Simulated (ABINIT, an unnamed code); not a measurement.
# A GW chain in ABINIT: AlHO2 (Pmn2_1), part 3 of 3

Wanted: ground state, empty states, screening and self-energy for AlHO2 (Pmn2_1).

ABINIT 10.8.3; LDA and many-body steps on it, plane waves. Known limits of the many-body steps: not at the basis limit; coarse k mesh.

So far. Step 4 (Empty states on the mesh, 4×2×2 mesh, 115 bands): On this mesh the gap is 6.011 eV. Step 5 (Screening, 4×2×2 mesh, 107 bands, screening to 176.9 eV): Local fields lower ε∞ by 7 %. On a Γ-centred mesh this coarse the value itself is usually too large, while a short band sum pulls it down.

## 6. Self-energy, 4×2×2 mesh, 107 bands, screening to 176.9 eV

The self-energy is evaluated for the states that the input lists, and the levels follow from it, in one-shot runs by the linearised quasiparticle equation.

This step: G0W0 on LDA, plane waves, norm-conserving pseudopotentials.

Contents of run.abi:

```
acell 3*1.0 Angstrom
rprim 
  2.832030000000 0.000000000000 0.000000000000
  0.000000000000 4.224170000000 0.000000000000
  0.000000000000 0.000000000000 4.712470000000
ntypat 3
znucl 13 1 8
natom 8
typat 1 1 2 2 3 3 3 3
xred 
  0.000000000000 0.725100000000 0.000000000000
  0.500000000000 0.274900000000 0.500000000000
  0.000000000000 0.800200000000 0.483400000000
  0.500000000000 0.199800000000 0.983400000000
  0.000000000000 0.501300000000 0.656000000000
  0.500000000000 0.498700000000 0.156000000000
  0.000000000000 0.000800000000 0.353000000000
  0.500000000000 0.999200000000 0.853000000000
pp_dirpath "pseudos"
pseudos "Al.upf, H.upf, O.upf"
ecut 36
ngkpt 4 2 2
nshiftk 1
shiftk 0 0 0
kptopt 1
chksymbreak 0
istwfk *1
occopt 1
irdwfk 1
optdriver 4
nband 107
gwcalctyp 0
ecutsigx 36
symsigma 1
nkptgw 1
kptgw 
  0.0000000000 0.0000000000 0.0000000000
bdgw 
  15 18
ecuteps 6.5
irdscr 1
ppmodel 1
indata_prefix "in"
outdata_prefix "out"
tmpdata_prefix "tmp"
```

The run is started by

```console
OMP_NUM_THREADS=1 mpirun -n 4 abinit run.abi > log
```

Numbers of over 12 decimals in the logs are rounded to 6 here.

The program printed:

```text
.Version 10.8.3 of ABINIT. v10.8.2 released Aug 2026.

 Symmetries : space group Pm n 2_1 (# 31); Bravais oP (primitive ortho.)
[... echo of the input left out ...]
== DATASET  1 ==================================================================
-   mpi_nproc: 4, omp_nthreads: 1 (-1 if OMP is not activated)

--- !DatasetInfo
iteration_state: {dtset: 1, }
dimensions: {natom: 8, nkpt: 12, mband: 107, nsppol: 1, nspinor: 1, nspden: 1, mpw: 3944, }
cutoff_energies: {ecut:  36.0, pawecutdg:  -1.0, }
electrons: {nelect:   3.20000000E+01, charge:   0.00000000E+00, occopt:   1.00000000E+00, tsmear:   1.00000000E-02, }

 SIGMA: Calculation of the GW corrections

 Based on a program developped by R.W. Godby, V. Olevano, G. Onida, and L. Reining.
 Incorporated in ABINIT by V. Olevano, G.-M. Rignanese, and M. Torrent.
.Using double precision arithmetic ; gwpc =  8

[... cell and pseudopotentials left out ...]
--------------------------------------------------------------------------------

 ==== K-mesh for the wavefunctions ====
 Number of points in the irreducible wedge :    12
[... list of points left out ...]
 Together with  4 symmetry operations and time-reversal symmetry
 yields    16 points in the full Brillouin Zone.

 ==== Q-mesh for screening function ====
 Number of points in the irreducible wedge :    12
[... list of points left out ...]
 Together with  4 symmetry operations and time-reversal symmetry
 yields    16 points in the full Brillouin Zone.

 vcoul_init : cutoff-mode = AUXILIARY_FUNCTION
 q-points for optical limit:   1
     1)      0.000010    0.000020    0.000030
 setmesh: FFT mesh size selected  =    30x   45x   50
          total number of points  =        67500

 Number of electrons calculated from density =   32.0000; Expected =   32.0000
 average of density, n =  0.084113
 r_s =    1.4158
 omega_plasma =   27.9762 [eV]

 === KS Band Gaps ===
  >>>> For spin  1
   Minimum direct gap =   6.0114 [eV], located at k-point      :   0.0000  0.0000  0.0000
   Fundamental gap    =   6.0114 [eV], Top of valence bands at :   0.0000  0.0000  0.0000
                                       Bottom of conduction at :   0.0000  0.0000  0.0000
 SIGMA fundamental parameters:
 PLASMON POLE MODEL  1
 number of plane-waves for SigmaX                 3891
 number of plane-waves for SigmaC and W            289
 number of plane-waves for wavefunctions          3891
 number of bands                                   107
 number of independent spin polarizations            1
 number of spinorial components                      1
 number of k-points in IBZ                          12
 number of q-points in IBZ                          12
 number of symmetry operations                       4
 number of k-points in BZ                           16
 number of q-points in BZ                           16
 number of frequencies for dSigma/dE                 9
 frequency step for dSigma/dE [eV]                0.25
 number of omega for Sigma on real axis              0
 max omega for Sigma on real axis  [eV]           0.00
 zcut for avoiding poles [eV]                     0.10

 EPSILON^-1 parameters (SCR file):
 dimension of the eps^-1 matrix on file            289
 dimension of the eps^-1 matrix used               289
 number of plane-waves for wavefunctions          3891
 number of bands                                   107
 number of q-points in IBZ                          12
 number of frequencies                               2
 number of real frequencies                          1
 number of imag frequencies                          1

 matrix elements of self-energy operator (all in [eV])

 Perturbative Calculation

--- !SelfEnergy_ee
iteration_state: {dtset: 1, }
kpoint     : [   0.000,    0.000,    0.000, ]
spin       : 1
KS_gap     :    6.011
QP_gap     :    8.479
Delta_QP_KS:    2.468
data: !SigmaeeData |
     Band     E0 <VxcDFT>   SigX SigC(E0)      Z dSigC/dE  Sig(E)    E-E0       E
       15   4.265 -20.436 -25.850   4.195   0.816  -0.225 -21.431  -0.995   3.270
       16   4.487 -20.268 -25.746   4.275   0.815  -0.227 -21.248  -0.981   3.507
       17  10.499 -14.157  -8.890  -3.519   0.851  -0.175 -12.670   1.487  11.986
       18  13.455 -10.364  -4.654  -3.871   0.868  -0.152  -8.767   1.597  15.052

== END DATASET(S) ==============================================================
================================================================================

 -outvars: echo values of variables after computation  --------
           etotal      0.0000000000E+00
            nband         107
             nkpt          12
          spgroup          31
 [... the other variables as echoed above ...]

 Calculation completed.
```

This step gave:

| Item | Value |
| --- | --- |
| G0W0 gap on the points computed | 8.479 eV |
| starting gap on the mesh | 6.011 eV |
| k of the valence top | 0, 0, 0 |
| k of the conduction bottom | 0, 0, 0 |
| Z at the valence top | 0.815 |
| Z at the conduction bottom | 0.851 |
| least direct G0W0 gap on the computed points | 8.479 eV |

The gap on the mesh goes from 6.01 eV to 8.48 eV, a correction of +2.47 eV.

Limits: finite bands, cutoff and mesh; coarse k mesh. v1 is the top filled band, c1 the lowest empty one. Levels before and after the correction, in eV, zero at the valence-band top of each column:

|  | conduction bottom | valence top |
| --- | --- | --- |
| Kohn-Sham | 6.01 | 0.00 |
| G0W0 | 8.48 | 0.00 |

|  | level | energy (eV) |
| --- | --- | --- |
| Kohn-Sham | Γ v2 | -0.223 |
| Kohn-Sham | Γ v1 | 0.000 |
| Kohn-Sham | Γ c1 | 6.011 |
| Kohn-Sham | Γ c2 | 8.967 |
| G0W0 | Γ v2 | -0.237 |
| G0W0 | Γ v1 | 0.000 |
| G0W0 | Γ c1 | 8.479 |
| G0W0 | Γ c2 | 11.545 |

## 8. Outcome

```json
{
 "LDA gap": "6.01 eV, direct",
 "G0W0 gap on the mesh": "8.48 eV",
 "GW settings": "4×2×2 mesh, 107 bands, screening to 176.9 eV, Godby-Needs plasmon pole",
 "known limits": "not at the basis limit; coarse k mesh"
}
```

**Reading.** G0W0 moves the gap on the mesh from 6.01 eV to 8.48 eV (+2.47 eV), with Z of 0.81 and 0.85 at the edges. Local fields lower the RPA ε∞ on this mesh from 3.35 to 3.12; a Γ-centred mesh this coarse tends to raise both, most where the direct gap is narrow, while a short band sum lowers them. Only 1 of the mesh's irreducible points was corrected, so a valley elsewhere could overtake. The dearest step here is «empty states on the mesh». Bands and cutoff are finite, so the gap is not at the basis limit. The miss can reach some tenths of an eV and take either sign; the mesh is an error of its own. In the G0W0 run levels were corrected at 1 k point alone, so a gap called «on the mesh» is the least over those, and an edge elsewhere would be missed. The 4×2×2 mesh is coarse for this cell, which bears on the long-range parts of exchange and screening.

[Paths, hosts, dates, memory and timing lines, banners, echoed tables and standing remarks are left out of the program output.]

[Logs are printed without paths, hosts, clocks, repeated set-up lines and the standing remarks that a program may print on its own settings, such as how far it seeks lower states.]

[Runs of the session that timed out or met a known fault of the program may be left out.]

[Hosts, paths, dates, database ids (printed as entryN), source tags and the programs' standing remarks are cut or masked in the printed files.]

[G0W0 gaps are taken among the corrected bands and points alone; a level outside them can change the order at an edge.]

[Where the unnamed code stands beside ABINIT at settings called matched, ABINIT's density can come from a denser mesh and the files from another edition; pairs whose starting gaps differed by over 0.03 eV were left out, so agreement reads better than it is.]
